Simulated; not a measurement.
# Vibrations at H_i in LaOF (P4/nmm)

Aim: the vibrational modes that H_i brings to LaOF (P4/nmm) at charge +1. Model: a cell of 24 host atoms with 1 H put in, relaxed beforehand.

Main program and level: unnamed code; plane-wave PAW DFT, LDA; finite-displacement force constants among the atoms nearest to a defect, the others at rest.

### 1. Set-up

The cell holds 25 atoms: 8 La, 8 O, 8 F and 1 H. Its edges and angles: a = 8.040 Å, b = 8.040 Å, c = 8.040 Å, α = 120.3°, β = 120.3°, γ = 89.5°. It derives from LaOF (space group P4/nmm). Nearest the centre at fractional (0.304, 0.179, 0.875): H25 at 1.05 Å, O9 at 1.08 Å, La1 at 1.41 Å, O13 at 2.10 Å, O15 at 2.33 Å, F24 at 2.45 Å, La5 at 2.88 Å, La2 at 3.04 Å. The cell carries charge +1.

The cell's shortest repeat is 8.0 Å.

### 2. Vibrational modes, charge +1

Forces under small displacements give the force constants. A mode that lives on the defect needs only the atoms around it, at up to six displacements each.

The 5 atoms nearest to the defect's light atom are displaced in turn, the others stay at rest.

File phon.qp1/input.yaml:

```yaml
crystal:
  lattice:
    - [-4.00119479, 4.00119479, 5.71217699]
    - [4.00119479, -4.00119479, 5.71217699]
    - [4.00119479, 4.00119479, -5.71217699]
  atoms:
    - { symbol: La, position: [0.39134359134, 0.10357778668, 0.74924998774] }
    - { symbol: La, position: [0.35781409798, 0.60590398231, 0.24354814079] }
    - { symbol: La, position: [0.86953129372, 0.1142413948, 0.26540747154] }
    - { symbol: La, position: [0.85998075672, 0.61163629409, 0.7531800593] }
    - { symbol: La, position: [0.38971252834, 0.13667391399, 0.24356087134] }
    - { symbol: La, position: [0.39717323777, 0.64059496857, 0.75318719205] }
    - { symbol: La, position: [0.86188921513, 0.14472765497, 0.7492654863] }
    - { symbol: La, position: [0.8998347228, 0.65020611354, 0.2653982193] }
    - { symbol: O, position: [0.23955364692, 0.2370758559, -0.024865617] }
    - { symbol: O, position: [0.25985926106, 0.75353109882, 0.50212819637] }
    - { symbol: O, position: [0.74624329653, 0.24763237423, 0.50213608139] }
    - { symbol: O, position: [0.75900517519, 0.75655507127, 0.01404960807] }
    - { symbol: O, position: [0.02236058185, 0.01989352879, 0.54075955308] }
    - { symbol: O, position: [-0.00226230665, 0.49762828606, 0.00236536301] }
    - { symbol: O, position: [0.5086057037, 0.0037962524, 0.00237248297] }
    - { symbol: O, position: [0.49742805599, 0.49496227523, 0.49089317491] }
    - { symbol: F, position: [0.2589603392, 0.2465007247, 0.50237771536] }
    - { symbol: F, position: [0.25151712739, 0.74902986143, -0.00094993412] }
    - { symbol: F, position: [0.76127234707, 0.25879831915, 0.01855956732] }
    - { symbol: F, position: [0.74738032991, 0.75491654694, 0.50236533224] }
    - { symbol: F, position: [-0.0008252013, 0.00460935859, 0.00219122336] }
    - { symbol: F, position: [0.00608134478, 0.50362135519, 0.5081981338] }
    - { symbol: F, position: [0.49434350831, -0.00814312773, 0.48469917843] }
    - { symbol: F, position: [0.50700058473, 0.49661623698, 0.00219863277] }
    - { symbol: H, position: [0.14482673781, 0.14233545937, 0.78568581993] }
  host:
    repeats: [1, 1, 1]
    atoms:
      - { symbol: La, position: [0.35900089, 0.10900089, 0.75] }
      - { symbol: La, position: [0.35900089, 0.60900089, 0.25] }
      # ... 22 more atoms of the perfect host
total_charge: 1
basis:
  ecutwfc: 420
  xc_grid: 2
hamiltonian:
  xc: lda
kpoints:
  mp_grid: { grid: [1, 1, 1] }
scf:
  occupations: { method: fermi_dirac, width: 0.01 }
  max_iter: 60
output: {}
checkpoint:
  read: "../qp1.relax_smeared.run"
  write: "../phon.qp1.run"
  compress: false
  write_wavefunctions: false
  write_every: 100000
phonons:
  supercell: [1, 1, 1]
  displaced_sites: [0, 6, 8, 12, 24]
```

The run is started by

```
$ dft run input.yaml --threads 4 --pin off --max-ram 7536MiB --backend cpu --events-out ev --progress --plain --runs-dir out
```

Numbers of over 12 decimals in the logs are rounded to 6 here.

The program printed:

```text
[... repeated set-up lines and file paths are left out, and long positions are rounded to six places ...]
Engine: dft, x86_64-unknown-linux-gnu
Pseudopotentials: kind: paw
Pseudopotential: La, paw, valence charge 11, recommended cutoff 420 eV (normal), La.paw
Pseudopotential: O, paw, valence charge 6, recommended cutoff 420 eV (normal), O.paw
Pseudopotential: F, paw, valence charge 7, recommended cutoff 420 eV (normal), F.paw
Pseudopotential: H, paw, valence charge 1, recommended cutoff 420 eV (normal), H.paw
Functional definition: SPW92
  exchange = slater_x
  correlation = pw_c
Crystal: 25 atoms, lattice volume = 365.798 Å³
Basis set: ecut = 420 eV, 7183 PW (Γ), exchange–correlation on 108×108×108 points (8 copies of the dense FFT grid, shifted against one another)
Bands: 121, of which v1, the nominal top of the filled ones, is band 96 counted from 1 (95 counted from 0)
Symmetry: 1 space group operations
k-points: 1
Non-local potential: La, projectors of the file, l = 0: 3, l = 1: 2, l = 2: 2, l = 3: 3
Non-local potential: O, projectors of the file, l = 0: 2, l = 1: 2, l = 2: 1
Non-local potential: F, projectors of the file, l = 0: 2, l = 1: 2, l = 2: 1
Non-local potential: H, projectors of the file, l = 0: 2, l = 1: 1
PAW form: soft (Blöchl's): semilocal exchange-correlation on the pseudo side does not see the compensation charge
PAW frozen core: La, regenerated for the run's functional, and the local potential with it (the file was generated under x = pbe(κ = 0.804, μ = 0.219515), c = pbe(β = 0.066725))
PAW frozen core: O, regenerated for the run's functional, and the local potential with it (the file was generated under x = pbe(κ = 0.804, μ = 0.219515), c = pbe(β = 0.066725))
PAW frozen core: F, regenerated for the run's functional, and the local potential with it (the file was generated under x = pbe(κ = 0.804, μ = 0.219515), c = pbe(β = 0.066725))
PAW one-centre angular grid: La, 590 points (default); XC on 64 Gauss nodes
PAW one-centre angular grid: O, 110 points (default); XC on 64 Gauss nodes
PAW one-centre angular grid: F, 110 points (default); XC on 64 Gauss nodes
PAW one-centre angular grid: H, 110 points (default); XC on 64 Gauss nodes
Initial density: read from a saved state, or passed on in memory by an earlier SCF of this step, an earlier step, the calling program or the single point that the run made first
Initial wavefunctions: those read from a saved state, or passed on in memory by an earlier step or the calling program
Functional: x = slater, c = lda
iter 1 solved again at ethr=1.35e-11 eV; its pass at ethr=3.10e-3 eV (dr2=2.59e-8 eV) is discarded
SCF iter   1: F=—  HF=-59477.096667 eV  |F-HF|=—  |Δ(HF+E_count)|=         —  Δρ=3.04e-6  dr2=2.57e-8  ethr=1.35e-11  ⟨swp⟩=1.0  Hψ=339  notcnv=0
preconditioner: auto → Resta (q_TF=auto, 2.450 Å⁻¹)  ε∞=4.6  [insulator: Δε(μ)=4.938 eV  Ē_g=13.550 eV  σ=0.010 eV  W_gap=1.00  n_scr=88 (ndim 8)  ℏωp=25.8 eV  f_vac=0.068  D(μ)=0.00/eV (n_scr^D=0)  ε∞_Penn≈4.6]
SCF iter   2: F=—  HF=-59477.096667 eV  |F-HF|=—  |Δ(HF+E_count)|=   3.38e-9  Δρ=1.23e-6  dr2=6.32e-9  ethr=1.34e-11  ⟨swp⟩=2.0  Hψ=209  notcnv=0
SCF iter   3: F=—  HF=-59477.096667 eV  |F-HF|=—  |Δ(HF+E_count)|=  1.60e-10  Δρ=7.10e-7  dr2=2.44e-9  ethr=3.29e-12  ⟨swp⟩=2.0  Hψ=169  notcnv=0
SCF iter   4: F=—  HF=-59477.096667 eV  |F-HF|=—  |Δ(HF+E_count)|=  2.11e-10  Δρ=3.34e-7  dr2=3.26e-10  ethr=1.27e-12  ⟨swp⟩=2.0  Hψ=201  notcnv=0
SCF iter   5: F=-59477.096667 eV  HF=-59477.096667 eV  |F-HF|=0.00e0  |Δ(HF+E_count)|=  5.09e-11  Δρ=1.07e-7  dr2=3.49e-11  ethr=1.00e-12  ⟨swp⟩=3.0  Hψ=477  notcnv=0
SCF 1 converged in 5 iterations: F = -59477.096667 eV  dr2 = 3.49e-11
[...]
SCF 2 converged in 9 iterations: F = -59477.096630 eV  dr2 = 2.21e-12
[...]
SCF 3 converged in 4 iterations: F = -59477.096638 eV  dr2 = 4.32e-12
[...]
SCF 4 converged in 9 iterations: F = -59477.096631 eV  dr2 = 2.36e-12
[...]
SCF 5 converged in 4 iterations: F = -59477.096637 eV  dr2 = 4.90e-12
[...]
SCF 6 converged in 9 iterations: F = -59477.096646 eV  dr2 = 3.77e-12
[...]
SCF 7 converged in 5 iterations: F = -59477.096644 eV  dr2 = 1.44e-12
[...]
SCF 8 converged in 9 iterations: F = -59477.096639 eV  dr2 = 3.87e-12
[...]
SCF 9 converged in 5 iterations: F = -59477.096632 eV  dr2 = 1.80e-12
[...]
SCF 10 converged in 9 iterations: F = -59477.096639 eV  dr2 = 3.97e-12
[...]
SCF 11 converged in 5 iterations: F = -59477.096631 eV  dr2 = 2.03e-12
[...]
SCF 12 converged in 8 iterations: F = -59477.096644 eV  dr2 = 4.44e-12
[...]
SCF 13 converged in 4 iterations: F = -59477.096643 eV  dr2 = 5.54e-12
[...]
SCF 14 converged in 9 iterations: F = -59477.096600 eV  dr2 = 4.10e-12
[...]
SCF 27 converged in 4 iterations: F = -59477.096621 eV  dr2 = 5.50e-12
[...]
SCF 28 converged in 9 iterations: F = -59477.096621 eV  dr2 = 4.24e-12
[...]
SCF 29 converged in 5 iterations: F = -59477.096622 eV  dr2 = 2.29e-12
[...]
SCF 30 converged in 9 iterations: F = -59477.096614 eV  dr2 = 4.88e-12
[...]
SCF 31 converged in 5 iterations: F = -59477.096620 eV  dr2 = 4.46e-12
SCF converged after 5 iterations
Free energy (F): -59477.096667 eV
Harris-Foulkes:  -59477.096667 eV  (|F-HF|=0.00e0)
Internal energy: -59477.096667 eV  (E = F + TS)
E sigma→0 (E₀):  -59477.096667 eV
Fermi energy:    10.725363 eV
--- Per-component energies (eV) ---
  E_band       = -294.332257
  E_kinetic    = 4604.517856
  E_local      = -9594.833931  (includes V_loc(G=0)·N_el)
  E_nonlocal   = 1809.887126
  E_hartree    = 3509.127712
  E_xc         = -2326.728368
  E_vxc        = -2753.622892  (∫ρ·V_xc dr)
  E_paw        = -44637.174948  (= ΣΔE_a)
  E_vpaw       = -1378.570834  (= ΣTr[D̂ρ^β])
  E_aug_tail   = 0.034993  (compensation charges beyond the density's cutoff)
  E_ewald      = -12846.190221
  E_core_change = 4.263116  (= ΣΔE_core)
  E_smearing   = -0.000000  (= −TS)
  E_closure    = -0.000000  (closes the sum)
  E_deformation_potential = 19.401904  (in the stress; not in F)
  Σ components = -59477.096667   (vs F -59477.096667, Δ=0.00e0)
--- Forces (eV/Å), atoms counted from 1 ---
  atom   1  La    -0.00023563     0.00276627     0.00036203
  atom   2  La    -0.00032904     0.00070504     0.00067819
  [... 2 atoms left out ...]
  atom   5  La     0.00046091    -0.00103446    -0.00035284
  [... 1 atom left out ...]
  atom   7  La     0.00217423    -0.00018551    -0.00108129
  [... 1 atom left out ...]
  atom   9  O     -0.00213015    -0.00228453    -0.00002166
  atom  10  O      0.00105902     0.00061958     0.00085122
  [... 2 atoms left out ...]
  atom  13  O     -0.00146615    -0.00109383     0.00030032
  [... 1 atom left out ...]
  atom  15  O      0.00021373    -0.00070479    -0.00044023
  [... 8 atoms left out ...]
  atom  24  F     -0.00106065    -0.00103665     0.00026400
  atom  25  H      0.00150902     0.00155814     0.00013805
  max |Σ_I F_I| component: 5.54e-6 eV/Å
--- Band table (eV) ---
  k-point 0: bands = ["-21.1091", "-20.9354", "-20.8563", "-20.7819", [... 113 left out ...] "14.0311", "14.0337", "14.0488", "14.0602"]
--- Phonons: 30 displaced members + reference (amplitude 0.0025 Å, Σ member SCF iterations 201) ---
  symmetry images taken by strict's conditions (phonons.symmetry_images: auto; settled by no image being taken that strict refuses)
  force constants formed among 5 of 25 sites (La 0, La 6, O 8, O 12, H 24); the other 20 at rest. The modes move the named sites alone.
  the frequencies, the zero-point energy and the sums are of the block with the acoustic sum rule laid on its rows. Row sums over every site: 5.7e-4 eV/Å² at the most
  transpose residual: 9.5e-5 eV/Å²
  largest component of a force at the reference: 2.8e-3 eV/Å on a named site, 1.7e-3 eV/Å on a site at rest
  frequencies among the named sites at Γ of the cell (cm⁻¹): 122.25 142.76 151.29 151.63 158.07 210.93 264.68 277.62 302.77 354.60 403.59 506.53 829.30 1821.51 1972.25
  unstable modes among the named sites: 0
  frequencies as built, with no sum rule (cm⁻¹): 122.25 142.76 151.28 151.63 158.07 210.93 264.67 277.60 302.76 354.59 403.58 506.53 829.27 1821.50 1972.23
  zero-point energy: 0.475465 eV/cell   skipped modes (ω ≤ 0): 0
  not written: the harmonic force-constant file, the file of eigenvectors (these modes' are written with the force constants), the density of states and the dispersion, which are of every site
```

Wall time 16 s (4 threads of Intel Xeon 6975P-C (Granite Rapids), shared host); peak memory 0.55 GiB.

The column dr2 measures how far the density is from self-consistency, as an energy; F and HF (Harris–Foulkes) agree once it is small.

Frequencies (cm⁻¹): 122, 143, 151, 152, 158, 211, 265, 278, 303, 355, 404, 507, 829, 1822, 1972.

The highest modes, neighbours within 0.3 cm⁻¹ together, with the atoms that hold the largest share of the mass-weighted motion:

```csv
mode (cm⁻¹),modes,mostly on,share
1972,1,H25,0.99
1822,1,H25,0.88
829,1,H25,0.89
507,1,2 O atoms,0.92
404,1,2 O atoms,0.97
355,1,2 O atoms,1.00
303,1,2 O atoms,1.00
278,1,2 O atoms,0.89
265,1,2 O atoms,0.93
211,1,2 La atoms,0.98
158,1,2 La atoms,1.00
152,1,2 La atoms,0.98
```

Displacements in the mode at 1972 cm⁻¹, the longest set to 1:

```csv
atom,x,y,z
H25,0.53,-0.53,-0.66
```

The same force constants with one atom's mass changed (harmonic; one of equivalent atoms and modes; a selection: the three modes with most weight on each atom were tried, and rows pass where the shift fits the atom's share). 0.113 u is the muon, whose zero-point motion makes the harmonic value poor.

```csv
atom,mass (u),new mass (u),mode (cm⁻¹),with the new mass (cm⁻¹),old over new
H25,1.008,0.113,1972,5867,0.336
H25,1.008,2.014,1972,1399,1.410
H25,1.008,2.014,1822,1370,1.330
H25,1.008,2.014,829,622,1.333
H25,1.008,3.016,1972,1146,1.721
H25,1.008,3.016,1822,1187,1.535
H25,1.008,3.016,829,541,1.534
O13,15.999,17.999,506,489,1.036
O13,15.999,17.999,404,392,1.031
O9,15.999,17.999,355,341,1.041
O9,15.999,17.999,303,295,1.026
O9,15.999,17.999,265,256,1.035
```

### 3. Summary of results

```json
{
 "atoms displaced": "5",
 "highest modes": "1972, 1822, 829, 507 cm⁻¹",
 "highest mode lies on": "H25, share 0.99"
}
```

In words: The highest mode among the displaced atoms lies at 1972 cm⁻¹, with a share of 0.99 on H25. More than 3 % above the host's highest zone-centre mode (552 cm⁻¹, from a linear-response run of the host's unit cell, which may be at another functional or a lower cutoff, so it is good to some per cent) lie 1972 cm⁻¹ (H25), 1822 cm⁻¹ (H25), 829 cm⁻¹ (H25). A mode above the host's spectrum can't spread into the crystal, and holding atoms can only lower the highest mode, so that one is local unless the host has higher modes off the zone centre. In the relaxed cell the nearest neighbours of H25 are O9 at 1.07 Å, O13 at 1.39 Å and La7 at 2.14 Å. Deuterium moves the 1972 cm⁻¹ mode to 1399 cm⁻¹, a ratio of 1.410 against √2 = 1.414 for a hydrogen on a fixed wall. These values are harmonic: anharmonicity lowers a free stretch of hydrogen by some per cent, and for hydrogen in a short hydrogen bond or a bridge it is much larger. Limits: harmonic modes at zero temperature, the far atoms held, one cell of 25 atoms sampled at the zone centre, and LDA's own bond lengths, which move frequencies by a few per cent.

[Logs are printed without paths, hosts, clocks, repeated set-up lines and the standing remarks that a program may print on its own settings, such as how far it seeks lower states.]

[Hosts, paths, dates, database ids (printed as entryN), source tags and the programs' standing remarks are cut or masked in the printed files.]

[For some hosts the program warned that the k-mesh of the response run may be too coarse for force constants and the static dielectric constant; such warnings are not shown here.]
